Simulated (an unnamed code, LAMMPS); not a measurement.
# Which site? a vacancy of Hg in amorphous Cd12Hg24S36 (72 atoms)

At which site of amorphous Cd12Hg24S36 (72 atoms) does a vacancy of Hg cost least, and what about the site decides it?

Calculated with the unnamed code; Kohn-Sham DFT, PBE, PAW (set soft_2), plane waves.

## Step 1: The structure

The cell holds 72 atoms: 12 Cd, 24 Hg and 36 S. Cell: a = 12.348 Å, b = 12.348 Å, c = 12.348 Å, α = 90.0°, β = 90.0°, γ = 90.0°. 72 atoms (12 Cd, 24 Hg, 36 S) placed at random at 6.45 g/cm³, melted at 2500 K for 10 ps at fixed volume with the Stillinger-Weber II-VI potential (Zhou et al., Phys. Rev. B 88, 085309 (2013)). Quenched from 2500 K to 100 K at 300 K/ps and fixed volume, held 5 ps, then minimised at fixed cell.

Limits known from the start: The quench rate of 300 K/ps is many orders above laboratory rates, so the cell is likely richer in defects and strain than a real sample. The network of bonds at the start is that of the classical potential that made the cell, and needn't be the one that DFT or experiment would give. The Brillouin zone is sampled at Γ only, in a cell whose shortest periodic width is 12 Å. No spin–orbit coupling is included, so levels derived from the heavy atoms are approximate.

## Step 2: Single point at the start

The forces at the start show how far the geometry lies from a minimum of this functional.

Contents of input.yaml:

```yaml
crystal:
  lattice:
    - [12.3485, 0.0, 0.0]
    - [0.0, 12.3485, 0.0]
    - [0.0, 0.0, 12.3485]
  atoms:
    - { symbol: Cd, position: [0.31916, 0.73567, 0.14604] }
    - { symbol: Cd, position: [0.22652, 0.18674, 0.00933] }
    - { symbol: Cd, position: [0.77753, 0.39932, 0.16362] }
    - { symbol: Cd, position: [0.64148, 0.60578, 0.70552] }
    - { symbol: Cd, position: [0.14983, 0.88759, 0.86432] }
    - { symbol: Cd, position: [0.07185, 0.6889, 0.35009] }
    - { symbol: Cd, position: [0.5207, 0.13782, 0.43587] }
    - { symbol: Cd, position: [0.43153, 0.76342, 0.44655] }
    - { symbol: Cd, position: [0.82834, 0.8689, 0.9107] }
    - { symbol: Cd, position: [0.94115, 0.68263, 0.15741] }
    - { symbol: Cd, position: [0.8907, 0.20429, 0.94816] }
    - { symbol: Cd, position: [0.04304, 0.97367, 0.15961] }
    - { symbol: Hg, position: [0.97132, 0.96817, 0.55222] }
    - { symbol: Hg, position: [0.14736, 0.45611, 0.08964] }
    - { symbol: Hg, position: [0.29568, 0.98041, 0.99459] }
    - { symbol: Hg, position: [0.88216, 0.3422, 0.73173] }
    - { symbol: Hg, position: [0.18944, 0.40589, 0.7367] }
    - { symbol: Hg, position: [0.12818, 0.47702, 0.4169] }
    - { symbol: Hg, position: [0.19465, 0.90058, 0.41028] }
    - { symbol: Hg, position: [0.49159, 0.86602, 0.7507] }
    - { symbol: Hg, position: [0.01478, 0.24948, 0.50566] }
    - { symbol: Hg, position: [0.55721, 0.47935, 0.3747] }
    - { symbol: Hg, position: [0.86403, 0.52511, 0.46638] }
    - { symbol: Hg, position: [0.48619, 0.44247, 0.02796] }
    - { symbol: Hg, position: [0.729, 0.04229, 0.18265] }
    - { symbol: Hg, position: [0.50464, 0.16065, 0.07757] }
    - { symbol: Hg, position: [0.74159, 0.76227, 0.4218] }
    - { symbol: Hg, position: [0.87342, 0.54687, 0.87915] }
    - { symbol: Hg, position: [0.29943, 0.60821, 0.84286] }
    - { symbol: Hg, position: [0.00597, 0.66597, 0.66774] }
    - { symbol: Hg, position: [0.73713, 0.07771, 0.66134] }
    - { symbol: Hg, position: [0.50663, 0.90279, 0.24731] }
    - { symbol: Hg, position: [0.45949, 0.36494, 0.61931] }
    - { symbol: Hg, position: [0.23339, 0.21862, 0.33626] }
    - { symbol: Hg, position: [0.54129, 0.70964, 0.05028] }
    - { symbol: Hg, position: [0.44434, 0.16873, 0.79899] }
    - { symbol: S, position: [0.64038, 0.96993, 0.40154] }
    - { symbol: S, position: [0.59079, 0.64401, 0.50247] }
    - { symbol: S, position: [0.16746, 0.08677, 0.50693] }
    - { symbol: S, position: [0.39514, 0.1105, 0.59695] }
    - { symbol: S, position: [0.61824, 0.53042, 0.17865] }
    - { symbol: S, position: [0.68415, 0.40122, 0.70269] }
    - { symbol: S, position: [0.48694, 0.99847, 0.91968] }
    - { symbol: S, position: [0.7247, 0.22745, 0.064] }
    - { symbol: S, position: [0.35635, 0.43502, 0.34123] }
    - { symbol: S, position: [0.94037, 0.76728, 0.49512] }
    - { symbol: S, position: [0.19138, 0.74162, 0.73157] }
    - { symbol: S, position: [0.57359, 0.31066, 0.89033] }
    - { symbol: S, position: [0.83514, 0.12634, 0.47469] }
    - { symbol: S, position: [0.04042, 0.16584, 0.08636] }
    - { symbol: S, position: [0.29027, 0.66117, 0.3331] }
    - { symbol: S, position: [0.08646, 0.03912, 0.74168] }
    - { symbol: S, position: [0.01672, 0.45823, 0.61444] }
    - { symbol: S, position: [0.81616, 0.72531, 0.75276] }
    - { symbol: S, position: [0.84682, 0.35195, 0.35163] }
    - { symbol: S, position: [0.86554, 0.04913, 0.81928] }
    - { symbol: S, position: [0.00442, 0.83084, 0.01504] }
    - { symbol: S, position: [0.18588, 0.65065, 0.01431] }
    - { symbol: S, position: [0.66381, 0.88218, 0.63262] }
    - { symbol: S, position: [0.88906, 0.94889, 0.30356] }
    - { symbol: S, position: [0.66736, 0.89012, 0.0463] }
    - { symbol: S, position: [0.24918, 0.93033, 0.20537] }
    - { symbol: S, position: [0.40475, 0.11247, 0.25821] }
    - { symbol: S, position: [0.6354, 0.31099, 0.47788] }
    - { symbol: S, position: [0.3351, 0.33391, 0.12311] }
    - { symbol: S, position: [0.4963, 0.67951, 0.84414] }
    - { symbol: S, position: [0.23468, 0.21357, 0.8079] }
    - { symbol: S, position: [0.75039, 0.73239, 0.21457] }
    - { symbol: S, position: [0.33981, 0.87213, 0.59733] }
    - { symbol: S, position: [0.93539, 0.50015, 0.07154] }
    - { symbol: S, position: [0.26229, 0.33238, 0.54602] }
    - { symbol: S, position: [0.07199, 0.33463, 0.2587] }
kpoints:
  mp_grid: { grid: [1, 1, 1] }
hamiltonian:
  xc: pbe
scf:
  occupations: { method: gaussian, width: 0.05 }
output:
  forces: true
```

Run with:

```sh
> dft run input.yaml --threads 4 --pin off --max-ram 8192MiB --backend cpu --events-out ev --progress --plain --runs-dir out
```

Numbers of over 12 decimals in the logs are rounded to 6 here.

The log of the run:

```text
[...]
Pseudopotentials: kind: paw
Pseudopotential: Cd, paw, valence charge 20, recommended cutoff 420 eV (normal), Cd.paw
Pseudopotential: Hg, paw, valence charge 20, recommended cutoff 420 eV (normal), Hg.paw
Pseudopotential: S, paw, valence charge 6, recommended cutoff 420 eV (normal), S.paw
[...]
Crystal: 72 atoms, lattice volume = 1882.967 Å³
Basis set: ecut = 420 eV, 36785 PW (Γ), exchange–correlation on 180×180×180 points (8 copies of the dense FFT grid, shifted against one another)
Bands: 540, of which v1, the nominal top of the filled ones, is band 468 counted from 1 (467 counted from 0)
Symmetry: 1 space group operations
Space group: P1 (ITA 1), of the structure as read, at distance tolerance 1.2e-4 Å
k-points: 1
[...]
Initial density: superposition of atomic densities (neutral atoms: chi_scale 0, normalization atom), corrected by the library's trained network
Initial wavefunctions: pseudopotential atomic-orbital guess
[...]
SCF iter   1: F=—  HF=-463041.286179 eV  |F-HF|=—  |Δ(HF+E_count)|=         —  Δρ=5.47e-3  dr2=1.52e0  ethr=1.77e-3  ⟨swp⟩=6.0  Hψ=1872  notcnv=0
preconditioner: auto → LDOS  [insulator: Δε(μ)=0.087 eV  Ē_g=9.135 eV  σ=0.050 eV  W_gap=0.78  n_scr=460 (ndim 8)  ℏωp=21.8 eV  f_vac=0.095  D(μ)=21.60/eV (n_scr^D=92)  ε∞_Penn≈6.7  β→1.0]
[...]
SCF iter  11: F=—  HF=-463041.146232 eV  |F-HF|=—  |Δ(HF+E_count)|=   2.05e-7  Δρ=2.89e-6  dr2=3.61e-7  ethr=2.62e-10  ⟨swp⟩=2.0  Hψ=773  notcnv=0  defer=58
SCF iter  12: F=-463041.146232 eV  HF=-463041.146232 eV  |F-HF|=5.91e-8  |Δ(HF+E_count)|=   2.94e-8  Δρ=1.28e-6  dr2=7.63e-8  ethr=1.07e-11  ⟨swp⟩=3.0  Hψ=1430  notcnv=0
SCF 1 converged in 12 iterations: F = -463041.146232 eV  dr2 = 7.63e-8
[...]
SCF converged after 12 iterations
Free energy (F): -463041.146232 eV
Harris-Foulkes:  -463041.146232 eV  (|F-HF|=5.91e-8)
Internal energy: -463041.101801 eV  (E = F + TS)
E sigma→0 (E₀):  -463041.124017 eV
Entropy (-TS):   -0.044430 eV (-0.617 meV/atom)
Fermi energy:    7.572822 eV
--- Per-component energies (eV) ---
[...]
Σ components = -463041.146232   (vs F -463041.146232, Δ=0.00e0)
--- Forces (eV/Å), atoms counted from 1 ---
  atom   1  Cd     0.04337021     0.24027862    -0.14763042
  atom   2  Cd    -0.46907406     1.21869582     0.01294177
  atom   3  Cd     0.02459211    -0.08187108     0.23044661
  atom   4  Cd     0.07813821     0.00193923     0.08603374
[...]
atom  72  S      0.23587940     0.11571081     0.40536199
  max |Σ_I F_I| component: 6.60e-5 eV/Å
```

Wall time 34 s (4 threads of Arm Neoverse V1, shared host); peak memory 2.8 GiB.

The r.m.s. force at the start is 0.38 eV/Å.

## Step 3: Relaxation

With the cell held, the atoms are moved downhill towards a nearby minimum.

Contents of input.yaml:

```yaml
crystal:
  lattice:
    - [12.3485, 0.0, 0.0]
    - [0.0, 12.3485, 0.0]
    - [0.0, 0.0, 12.3485]
  atoms:
    [... the 72 atom lines of step 2 ...]
kpoints:
  mp_grid: { grid: [1, 1, 1] }
hamiltonian:
  xc: pbe
scf:
  occupations: { method: gaussian, width: 0.05 }
output:
  forces: true
relax:
  f_tol: 0.05
  max_steps: 120
```

The log of the run:

```text
[...]
Crystal: 72 atoms, lattice volume = 1882.967 Å³
Basis set: ecut = 420 eV, 36785 PW (Γ), exchange–correlation on 180×180×180 points (8 copies of the dense FFT grid, shifted against one another)
Bands: 562, of which v1, the nominal top of the filled ones, is band 468 counted from 1 (467 counted from 0)
Symmetry: 1 space group operations
[...]
k-points: 1
[...]
SCF iter   1: F=—  HF=-463041.287487 eV  |F-HF|=—  |Δ(HF+E_count)|=         —  Δρ=5.47e-3  dr2=1.51e0  ethr=1.77e-3  ⟨swp⟩=5.0  Hψ=1838  notcnv=0  defer=59
[...]
SCF iter   7: F=—  HF=-463041.146252 eV  |F-HF|=—  |Δ(HF+E_count)|=   5.11e-5  Δρ=5.43e-5  dr2=1.61e-4  ethr=5.37e-8  ⟨swp⟩=2.0  Hψ=769  notcnv=0  defer=80
SCF iter   8: F=-463041.146200 eV  HF=-463041.146236 eV  |F-HF|=3.68e-5  |Δ(HF+E_count)|=   1.52e-5  Δρ=2.79e-5  dr2=4.24e-5  ethr=6.68e-9  ⟨swp⟩=2.0  Hψ=1476  notcnv=0
SCF 1 converged in 8 iterations: F = -463041.146200 eV  dr2 = 4.24e-5
[...]
relax step   1: F+E_penalty+E_count = -463041.14619962 eV  Δ(F+E_penalty+E_count) = +0.000e0 eV  max|allowed force component| = 1.219e0 eV/Å  Δτ_max = 0.0000 Å  (8 SCF iters, dr2 threshold 6.25e-5 eV, accepted)
[...]
relax step   2: F+E_penalty+E_count = -463044.78616851 eV  Δ(F+E_penalty+E_count) = -3.640e0 eV  max|allowed force component| = 1.211e0 eV/Å  Δτ_max = 0.1949 Å  (7 SCF iters, dr2 threshold 9.28e-5 eV, accepted)
[...]
relax step   3: F+E_penalty+E_count = -463046.61056900 eV  Δ(F+E_penalty+E_count) = -1.824e0 eV  max|allowed force component| = 1.583e0 eV/Å  Δτ_max = 0.1911 Å  (7 SCF iters, dr2 threshold 9.16e-5 eV, accepted)
relax step   4: F+E_penalty+E_count = -463047.89441195 eV  Δ(F+E_penalty+E_count) = -1.284e0 eV  max|allowed force component| = 1.319e0 eV/Å  Δτ_max = 0.1902 Å  (6 SCF iters, dr2 threshold 1.00e-4 eV, accepted)
relax step   5: F+E_penalty+E_count = -463049.07031565 eV  Δ(F+E_penalty+E_count) = -1.176e0 eV  max|allowed force component| = 1.158e0 eV/Å  Δτ_max = 0.2000 Å  (7 SCF iters, dr2 threshold 1.00e-4 eV, accepted)
relax step   6: F+E_penalty+E_count = -463050.09627266 eV  Δ(F+E_penalty+E_count) = -1.026e0 eV  max|allowed force component| = 1.590e0 eV/Å  Δτ_max = 0.1953 Å  (7 SCF iters, dr2 threshold 1.00e-4 eV, accepted)
relax step   7: F+E_penalty+E_count = -463050.91621977 eV  Δ(F+E_penalty+E_count) = -8.199e-1 eV  max|allowed force component| = 1.133e0 eV/Å  Δτ_max = 0.1954 Å  (8 SCF iters, dr2 threshold 1.00e-4 eV, accepted)
relax step   8: F+E_penalty+E_count = -463051.69256132 eV  Δ(F+E_penalty+E_count) = -7.763e-1 eV  max|allowed force component| = 2.041e0 eV/Å  Δτ_max = 0.1951 Å  (11 SCF iters, dr2 threshold 1.00e-4 eV, accepted)
relax step   9: F+E_penalty+E_count = -463052.77144738 eV  Δ(F+E_penalty+E_count) = -1.079e0 eV  max|allowed force component| = 1.774e0 eV/Å  Δτ_max = 0.1908 Å  (10 SCF iters, dr2 threshold 1.00e-4 eV, accepted)
relax step  10: F+E_penalty+E_count = -463053.67319958 eV  Δ(F+E_penalty+E_count) = -9.018e-1 eV  max|allowed force component| = 6.286e-1 eV/Å  Δτ_max = 0.1949 Å  (9 SCF iters, dr2 threshold 1.00e-4 eV, accepted)
relax step  11: F+E_penalty+E_count = -463054.62387329 eV  Δ(F+E_penalty+E_count) = -9.507e-1 eV  max|allowed force component| = 7.422e-1 eV/Å  Δτ_max = 0.2000 Å  (8 SCF iters, dr2 threshold 4.96e-5 eV, accepted)
relax step  12: F+E_penalty+E_count = -463055.43665505 eV  Δ(F+E_penalty+E_count) = -8.128e-1 eV  max|allowed force component| = 1.133e0 eV/Å  Δτ_max = 0.1961 Å  (6 SCF iters, dr2 threshold 6.91e-5 eV, accepted)
relax step  13: F+E_penalty+E_count = -463056.13340070 eV  Δ(F+E_penalty+E_count) = -6.967e-1 eV  max|allowed force component| = 4.011e-1 eV/Å  Δτ_max = 0.1941 Å  (5 SCF iters, dr2 threshold 1.00e-4 eV, accepted)
relax step  14: F+E_penalty+E_count = -463056.56629972 eV  Δ(F+E_penalty+E_count) = -4.329e-1 eV  max|allowed force component| = 6.072e-1 eV/Å  Δτ_max = 0.1985 Å  (7 SCF iters, dr2 threshold 2.02e-5 eV, accepted)
relax step  15: F+E_penalty+E_count = -463056.98932760 eV  Δ(F+E_penalty+E_count) = -4.230e-1 eV  max|allowed force component| = 3.295e-1 eV/Å  Δτ_max = 0.1977 Å  (6 SCF iters, dr2 threshold 4.62e-5 eV, accepted)
relax step  16: F+E_penalty+E_count = -463057.28796537 eV  Δ(F+E_penalty+E_count) = -2.986e-1 eV  max|allowed force component| = 2.689e-1 eV/Å  Δτ_max = 0.1951 Å  (6 SCF iters, dr2 threshold 3.20e-5 eV, accepted)
relax step  17: F+E_penalty+E_count = -463057.51070624 eV  Δ(F+E_penalty+E_count) = -2.227e-1 eV  max|allowed force component| = 1.611e-1 eV/Å  Δτ_max = 0.1909 Å  (6 SCF iters, dr2 threshold 2.13e-5 eV, accepted)
relax step  18: F+E_penalty+E_count = -463057.70784041 eV  Δ(F+E_penalty+E_count) = -1.971e-1 eV  max|allowed force component| = 1.414e-1 eV/Å  Δτ_max = 0.1950 Å  (7 SCF iters, dr2 threshold 9.32e-6 eV, accepted)
relax step  19: F+E_penalty+E_count = -463057.87007414 eV  Δ(F+E_penalty+E_count) = -1.622e-1 eV  max|allowed force component| = 1.481e-1 eV/Å  Δτ_max = 0.1960 Å  (7 SCF iters, dr2 threshold 7.18e-6 eV, accepted)
relax step  20: F+E_penalty+E_count = -463057.99800382 eV  Δ(F+E_penalty+E_count) = -1.279e-1 eV  max|allowed force component| = 1.787e-1 eV/Å  Δτ_max = 0.1949 Å  (7 SCF iters, dr2 threshold 1.69e-5 eV, accepted)
relax step  21: F+E_penalty+E_count = -463058.11958512 eV  Δ(F+E_penalty+E_count) = -1.216e-1 eV  max|allowed force component| = 1.935e-1 eV/Å  Δτ_max = 0.1948 Å  (6 SCF iters, dr2 threshold 3.19e-5 eV, accepted)
relax step  22: F+E_penalty+E_count = -463058.26374300 eV  Δ(F+E_penalty+E_count) = -1.442e-1 eV  max|allowed force component| = 2.187e-1 eV/Å  Δτ_max = 0.1931 Å  (6 SCF iters, dr2 threshold 3.74e-5 eV, accepted)
relax step  23: F+E_penalty+E_count = -463058.41170382 eV  Δ(F+E_penalty+E_count) = -1.480e-1 eV  max|allowed force component| = 2.281e-1 eV/Å  Δτ_max = 0.1970 Å  (6 SCF iters, dr2 threshold 4.78e-5 eV, accepted)
relax step  24: F+E_penalty+E_count = -463058.51730013 eV  Δ(F+E_penalty+E_count) = -1.056e-1 eV  max|allowed force component| = 3.711e-1 eV/Å  Δτ_max = 0.1954 Å  (6 SCF iters, dr2 threshold 5.20e-5 eV, accepted)
[...]
relax step  29: F+E_penalty+E_count = -463058.96908777 eV  Δ(F+E_penalty+E_count) = -1.132e-1 eV  max|allowed force component| = 2.005e-1 eV/Å  Δτ_max = 0.1946 Å  (6 SCF iters, dr2 threshold 1.46e-5 eV, accepted)
relax step  30: F+E_penalty+E_count = -463059.05955677 eV  Δ(F+E_penalty+E_count) = -9.047e-2 eV  max|allowed force component| = 1.583e-1 eV/Å  Δτ_max = 0.1963 Å  (6 SCF iters, dr2 threshold 2.05e-5 eV, accepted)
relax step  31: F+E_penalty+E_count = -463059.12458876 eV  Δ(F+E_penalty+E_count) = -6.503e-2 eV  max|allowed force component| = 1.816e-1 eV/Å  Δτ_max = 0.1949 Å  (6 SCF iters, dr2 threshold 1.56e-5 eV, accepted)
relax step  32: F+E_penalty+E_count = -463059.17956093 eV  Δ(F+E_penalty+E_count) = -5.497e-2 eV  max|allowed force component| = 1.893e-1 eV/Å  Δτ_max = 0.1957 Å  (6 SCF iters, dr2 threshold 2.06e-5 eV, accepted)
relax step  33: F+E_penalty+E_count = -463059.21281322 eV  Δ(F+E_penalty+E_count) = -3.325e-2 eV  max|allowed force component| = 1.406e-1 eV/Å  Δτ_max = 0.1976 Å  (6 SCF iters, dr2 threshold 3.58e-5 eV, accepted)
relax step  34: F+E_penalty+E_count = -463059.23863657 eV  Δ(F+E_penalty+E_count) = -2.582e-2 eV  max|allowed force component| = 9.687e-2 eV/Å  Δτ_max = 0.1179 Å  (6 SCF iters, dr2 threshold 1.09e-5 eV, accepted)
relax step  35: F+E_penalty+E_count = -463059.26152473 eV  Δ(F+E_penalty+E_count) = -2.289e-2 eV  max|allowed force component| = 1.481e-1 eV/Å  Δτ_max = 0.2000 Å  (7 SCF iters, dr2 threshold 4.45e-6 eV, accepted)
relax step  36: F+E_penalty+E_count = -463059.28710646 eV  Δ(F+E_penalty+E_count) = -2.558e-2 eV  max|allowed force component| = 5.475e-2 eV/Å  Δτ_max = 0.0596 Å  (5 SCF iters, dr2 threshold 1.04e-5 eV, accepted)
relax step  37: F+E_penalty+E_count = -463059.29436787 eV  Δ(F+E_penalty+E_count) = -7.261e-3 eV  max|allowed force component| = 9.726e-2 eV/Å  Δτ_max = 0.2000 Å  (9 SCF iters, accepted)
relax step  38: F+E_penalty+E_count = -463059.31545837 eV  Δ(F+E_penalty+E_count) = -2.109e-2 eV  max|allowed force component| = 5.883e-2 eV/Å  Δτ_max = 0.0479 Å  (8 SCF iters, accepted)
relax step  39: F+E_penalty+E_count = -463059.29692885 eV  Δ(F+E_penalty+E_count) = +1.853e-2 eV  max|allowed force component| = 1.741e-1 eV/Å  Δτ_max = 0.2000 Å  (9 SCF iters, rejected (line search))
[...]
relax step  40: F+E_penalty+E_count = -463059.33024144 eV  Δ(F+E_penalty+E_count) = -1.478e-2 eV  max|allowed force component| = 3.179e-2 eV/Å  Δτ_max = 0.0970 Å  (8 SCF iters, accepted)
SCF converged after 8 iterations
Free energy (F): -463059.330241 eV
[...]
Internal energy: -463059.330241 eV  (E = F + TS)
E sigma→0 (E₀):  -463059.330241 eV
Fermi energy:    8.165298 eV
[...]
Σ components = -463059.330241   (vs F -463059.330241, Δ=0.00e0)
--- Forces (eV/Å), atoms counted from 1 ---
  atom   1  Cd    -0.00912521    -0.01459873    -0.01145971
  atom   2  Cd    -0.00810617    -0.00038950    -0.00414679
  atom   3  Cd     0.00543148     0.01255001     0.00504166
  atom   4  Cd    -0.01383220    -0.00637177     0.00404470
[...]
atom  72  S      0.00090084    -0.00535496     0.00200939
  max |Σ_I F_I| component: 4.23e-5 eV/Å
--- Relaxed structure (40 steps of the walk, 39 accepted, 0 SCFs on fresh bases) ---
  F+E_penalty+E_count = -463059.33024144 eV   max|allowed force component| = 3.179e-2 eV/Å
  atoms:
    - { symbol: Cd, position: [0.273475, 0.766570, 0.176553] }
    - { symbol: Cd, position: [0.111090, 0.160837, -0.124590] }
    - { symbol: Cd, position: [0.753970, 0.466975, 0.186671] }
    - { symbol: Cd, position: [0.668794, 0.601679, 0.690821] }
[...]
- { symbol: S, position: [0.131648, 0.315489, 0.281794] }
```

Wall time 16 min (4 threads); peak memory 2.9 GiB.

The relaxation converged after 40 steps, 18.2 eV below its start, with a largest force component of 0.032 eV/Å.

(Continued in part 2 of 4.)

[Logs are printed without paths, hosts, clocks, repeated set-up lines and the standing remarks that a program may print on its own settings, such as how far it seeks lower states.]

[Hosts, paths, dates, database ids (printed as entryN), source tags and the programs' standing remarks are cut or masked in the printed files.]
